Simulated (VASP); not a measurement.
# Bulk modulus of TiC and its pressure at a smaller volume from a normalised-stress plot

Titanium carbide in the rocksalt structure serves as the hard phase of cermets and wear coatings, where contact pressures can reach several gigapascals. A designer then needs the bulk modulus B₀, its pressure derivative B′, and some assurance that the resulting law holds beyond the volumes used to find it. Here both constants are drawn from six computed pressures, and the law is tried on a seventh run at a smaller volume.

## A straight line for the equation of state

The Eulerian strain, positive in compression, is

f = [(V₀/V)^(2/3) − 1]/2,

where V₀ is the volume at zero pressure. The energy is expanded in f and cut off after the third order, which is the Birch–Murnaghan approximation:

E = E₀ + (9/2)B₀V₀f²[1 + (B′ − 4)f].

The pressure is P = −(dE/df)(df/dV). With df/dV = −(1 + 2f)^(5/2)/(3V₀) it becomes

P = 3B₀f(1 + 2f)^(5/2)[1 + (3/2)(B′ − 4)f].

Dividing out the known factor defines the normalised stress:

F = P/[3f(1 + 2f)^(5/2)] = B₀ + (3/2)B₀(B′ − 4)f.

Plotted against f, this is a straight line. Its intercept is B₀, and it is level when B′ = 4.

## The volume of zero pressure

The strain cannot be formed until V₀ is known. Volumes are per atom, which is harmless because f contains only their ratio.

| quantity | symbol | value | unit | origin |
| --- | --- | --- | --- | --- |
| volume an atom at the scale 0.98 | V(-) | 9.7053 | Å³ | computed [1] |
| pressure there (a third of the trace of the stress) | P(-) | 5.527 | GPa | computed [1] |
| volume an atom at the scale 1 | V_c | 9.9033 | Å³ | computed [1] |
| pressure there (a third of the trace of the stress) | P_c | −0.064 | GPa | computed [1] |
| volume an atom at the scale 1.02 | V(+) | 10.1014 | Å³ | computed [1] |
| pressure there (a third of the trace of the stress) | P(+) | −5.146 | GPa | computed [1] |
| volume an atom of the withheld run | V^* | 9.3091 | Å³ | from the cell |

[1] Computed: VASP 6.6.1, plane waves and PAW, Kohn-Sham DFT, PBEsol.

A parabola of P in V through the three middle runs has the slope and curvature

D₁ = (P₊ − P₋)/(V₊ − V₋) = (−5.146 − 5.527)/(10.1014 − 9.7053) = −26.95 GPa/Å³

D₂ = 2[(P₊ − P_c)/(V₊ − V_c) − (P_c − P₋)/(V_c − V₋)]/(V₊ − V₋)

D₂ = 2[(−5.146 + 0.064)/(10.1014 − 9.9033) − (−0.064 − 5.527)/(9.9033 − 9.7053)]/(10.1014 − 9.7053) = 13.0 GPa/Å⁶.

Its zero, to second order in the small shift P_c/D₁ = 0.002375 Å³, lies at

V₀ = V_c − P_c/D₁ − D₂(P_c/D₁)²/(2D₁)

V₀ = 9.9033 − 0.002375 + 13.0 × 5.640×10⁻⁶/(2 × 26.95) = 9.9009 Å³.

The curvature term is negligible here.

## The line through five runs

The run at V_c is left out of the line, since both P and f nearly vanish there and their ratio is poorly fixed. For the smallest fitted volume,

100f = 100 × [(9.9009/9.5072)^(2/3) − 1]/2 = 1.371

F = 11.703/[3 × 0.01371 × (1 + 2 × 0.01371)^(5/2)] = 265.9 GPa.

The other rows follow in the same way.

Runs in the fit, with the Eulerian strain and the normalised stress; u = 100f less its mean, w = F less its mean; the sums of the last two columns are S_xx and S_xy (computed: VASP 6.6.1, plane waves and PAW, Kohn-Sham DFT, PBEsol):

| V (Å³ an atom) | P (GPa) | 100f | F (GPa) | u | w | u² | u·w |
| --- | --- | --- | --- | --- | --- | --- | --- |
| 9.5072 | 11.703 | 1.371 | 265.9 | 1.7378 | −0.06 | 3.0199 | −0.10427 |
| 9.7053 | 5.527 | 0.670 | 266.0 | 1.0368 | 0.04 | 1.0750 | 0.04147 |
| 10.1014 | −5.146 | −0.664 | 267.1 | −0.2972 | 1.14 | 0.0883 | −0.33881 |
| 10.2995 | −9.656 | −1.298 | 264.8 | −0.9312 | −1.16 | 0.8671 | 1.08019 |
| 10.4975 | −13.846 | −1.913 | 266.0 | −1.5462 | 0.04 | 2.3907 | −0.06185 |
| sum |  | −1.834 | 1329.8 |  |  | 7.4410 | 0.61673 |
| mean |  | −0.3668 | 265.96 |  |  |  |  |

Least squares gives the slope of F in 100f, and then the intercept:

b = S_xy/S_xx = 0.61673/7.4410 = 0.0829 GPa

B₀ = 265.96 − 0.0829 × (−0.3668) = 265.99 GPa.

Since dF/df = 100b, the pressure derivative is

B′ = 4 + 2 × 100b/(3B₀) = 4 + 2 × 100 × 0.0829/(3 × 265.99) = 4.02.

Residuals of the line, F less (intercept + slope × 100f) (arithmetic):

| 100f | F | line | residual |
| --- | --- | --- | --- |
| 1.371 | 265.9 | 266.10 | −0.20 |
| 0.670 | 266.0 | 266.05 | −0.05 |
| −0.664 | 267.1 | 265.93 | 1.17 |
| −1.298 | 264.8 | 265.88 | −1.08 |
| −1.913 | 266.0 | 265.83 | 0.17 |

The root of the sum of squared residuals over n − 2 = 3 is the scatter, s = 0.93 GPa. The residuals form no clear arc that would call for a further term in f.

## The withheld volume

At V∗ = 9.3091 Å³ the strain and the factor that turns F into P are

100f∗ = 100 × [(9.9009/9.3091)^(2/3) − 1]/2 = 2.097

c∗ = 3 × 0.02097 × (1 + 2 × 0.02097)^(5/2) = 0.06972.

The line predicts

P∗ = 0.06972 × (265.99 + 0.0829 × 2.097) = 18.557 GPa.

A level line at the same intercept, which sets B′ = 4, gives

P∗₂ = 0.06972 × 265.99 = 18.545 GPa.

The standard error of F at this strain, and the same as a pressure, are

σ_pred = s√[1 + 1/n + (100f∗ − mean)²/S_xx]

σ_pred = 0.93 × √[1 + 1/5 + (2.097 + 0.3668)²/7.4410] = 1.3 GPa

σ_P = 0.06972 × 1.3 = 0.091 GPa.

The last term under the root carries the doubt in the slope, whose standard error is therefore s/√S_xx, about 0.34 GPa. That is some four times the slope itself. It makes B′ uncertain by about 0.09, so the plot does not distinguish 4.02 from 4.

| quantity | estimate | reference | unit | estimate less reference |
| --- | --- | --- | --- | --- |
| pressure at the withheld volume, third-order line | 18.557 | 18.545 (a) | GPa | +0.012 (+0.1 %) |
| pressure there, second order (B' = 4) | 18.545 | 18.545 (a) | GPa | 0 (+0.0 %) |
| bulk modulus, against a third-order fit to the total energies of all seven volumes | 265.99 | 264.3 (b) | GPa | +1.7 (+0.6 %) |
| pressure derivative, against that fit | 4.02 | 4.08 (b) | – | −0.060 (−1.5 %) |
| volume of zero pressure, against the minimum of that fit | 9.9009 | 9.9043 (b) | Å³ | −0.0034 (−0.0 %) |

(a) Full calculation of the withheld volume, by VASP 6.6.1, plane waves and PAW, Kohn-Sham DFT, PBEsol.

(b) Full calculation: VASP 6.6.1, plane waves and PAW, Birch-Murnaghan fit, PBEsol.

## What the agreement means

Both predicted pressures agree with the withheld run within the standard error, and the exact match of the level line is chance. The reference comes from the same PBEsol method, so the test concerns the form of the law and not the functional. It is a weak test of B′: at f∗ ≈ 0.02, changing B′ by 0.1 moves the pressure by only about 0.3 %.

The pressure derivative also agrees with the energy fit within its error. The bulk modulus is 1.7 GPa higher than in that fit. Part of this follows from the smaller V₀: the difference of 0.0034 Å³ corresponds to about 0.09 GPa of pressure, and multiplying by B′ gives about 0.4 GPa in the modulus. The rest is comparable with the statistical doubt. Without the leading 1, and at zero strain, the error formula gives about 0.4 GPa for the intercept, and with only three degrees of freedom a 95 % interval reaches about three times as far.

A likely source of the volume difference, though conjectured here, is the plane-wave basis. The stress is a derivative at a fixed set of waves, whereas runs at a common cutoff change that set with volume. This usually makes the stress pressure too low and V₀ too small, which is the sign found. Smearing also separates the two routes, because the stress belongs to the free energy and the fit uses energies extrapolated to zero smearing. The full calculation shows that this effect is only about a tenth of the difference and acts in the opposite direction, so smearing is not the cause.

The third-order law fails when compression is strong enough for higher terms to matter, or when the structure changes. For TiC the trial supports it to about 6 % compression. The constants describe a full carbon sublattice; real titanium carbide often lacks some carbon, which softens it.

## The input that limits the accuracy

The limiting input is P_c, because it fixes V₀. An error δP_c moves V₀ by about δP_c/27 Å³, with the pressure in GPa, and every f by δV₀/(3V₀). F then changes by the share δf/f, with opposite signs on the two sides of V₀.

The largest residual corresponds to about 0.02 GPa in pressure. An error of that size in P_c shifts V₀ by about 0.0008 Å³ and F in the nearest rows by about 0.4 %, or 1 GPa. Carried through S_xy, a V₀ too large by this amount lowers B′ by about 0.1, hardly alters B₀, and lowers the predicted pressure by about 0.3 %. The V₀ of the energy fit, although only 0.03 % away, would shift those nearest rows by nearly 2 % and bend the plot into a hyperbola. V₀ must therefore come from the same stresses as F.

The plot thus gives TiC a bulk modulus of 266 GPa, a pressure derivative of 4.0 with a doubt of about 0.1, and a pressure of 18.6 GPa at the withheld volume.

Wall times in the study that this comes from, which may hold more runs than are used here (VASP, PBEsol, TiC, 2 atoms, cutoff 520 eV), all on 2 MPI ranks of AMD EPYC 7R43 (Zen 3), shared host:

| run | k-mesh | runs | wall time |
| --- | --- | --- | --- |
| cell relaxation | 8×8×8 | 2 | 5.6 to 14 s each |
| SCF | 8×8×8 | 7 | 5.6 to 6.8 s each |
| SCF and bands | 8×8×8 | 1 | 21 s |
| SCF and DOS | 11×11×11 | 1 | 14 s |
| SCF and optical response | 11×11×11 | 1 | 15 s |
| SCF and field gradients | 8×8×8 | 1 | 6.2 s |
| relaxation of atoms | 8×8×8 | 1 | 9.6 s |

[Starting structures of one or more of these runs were taken from the Crystallography Open Database.]
